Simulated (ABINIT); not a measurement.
Planning a run of ABINIT 10.8.3.22 (patched build) on GaN (F-43m). The input:

```
acell 3*1.0 Angstrom
rprim 
  0.000000000000 2.253500607500 2.253500607500
  2.253500607500 0.000000000000 2.253500607500
  2.253500607500 2.253500607500 0.000000000000
ntypat 2
znucl 31 7
natom 2
typat 1 2
xred 
  0.000000000000 0.000000000000 0.000000000000
  0.750000000000 0.750000000000 0.750000000000
pp_dirpath "pseudos"
pseudos "Ga.upf, N.upf"
ecut 36
ngkpt 4 4 4
nshiftk 1
shiftk 0 0 0
kptopt 1
chksymbreak 0
istwfk *1
occopt 1
irdwfk 1
optdriver 3
nband 90
ecuteps 6
inclvkb 2
awtr 1
symchi 1
gwcalctyp 1
nfreqre 0
nfreqim 8
gwrpacorr 1
indata_prefix "in"
outdata_prefix "out"
tmpdata_prefix "tmp"
```

```sh
abinit run.abi > log
```

Question: How long will it take on 1 MPI rank of Arm Neoverse V1, shared host, and how much memory?

It took 44 s; on shared hardware allow 22 s to 88 s. Peak host memory was 0.23 GiB.

[Paths, hosts, dates, memory and timing lines, banners, echoed tables and standing remarks are left out of the program output.]

[Logs are printed without paths, hosts, clocks, repeated set-up lines and the standing remarks that a program may print on its own settings, such as how far it seeks lower states.]

[Runs of the session that timed out or met a known fault of the program may be left out.]

[Hosts, paths, dates, database ids (printed as entryN), source tags and the programs' standing remarks are cut or masked in the printed files.]

[G0W0 gaps are taken among the corrected bands and points alone; a level outside them can change the order at an edge.]

[Where the unnamed code stands beside ABINIT at settings called matched, ABINIT's density can come from a denser mesh and the files from another edition; pairs whose starting gaps differed by over 0.03 eV were left out, so agreement reads better than it is.]
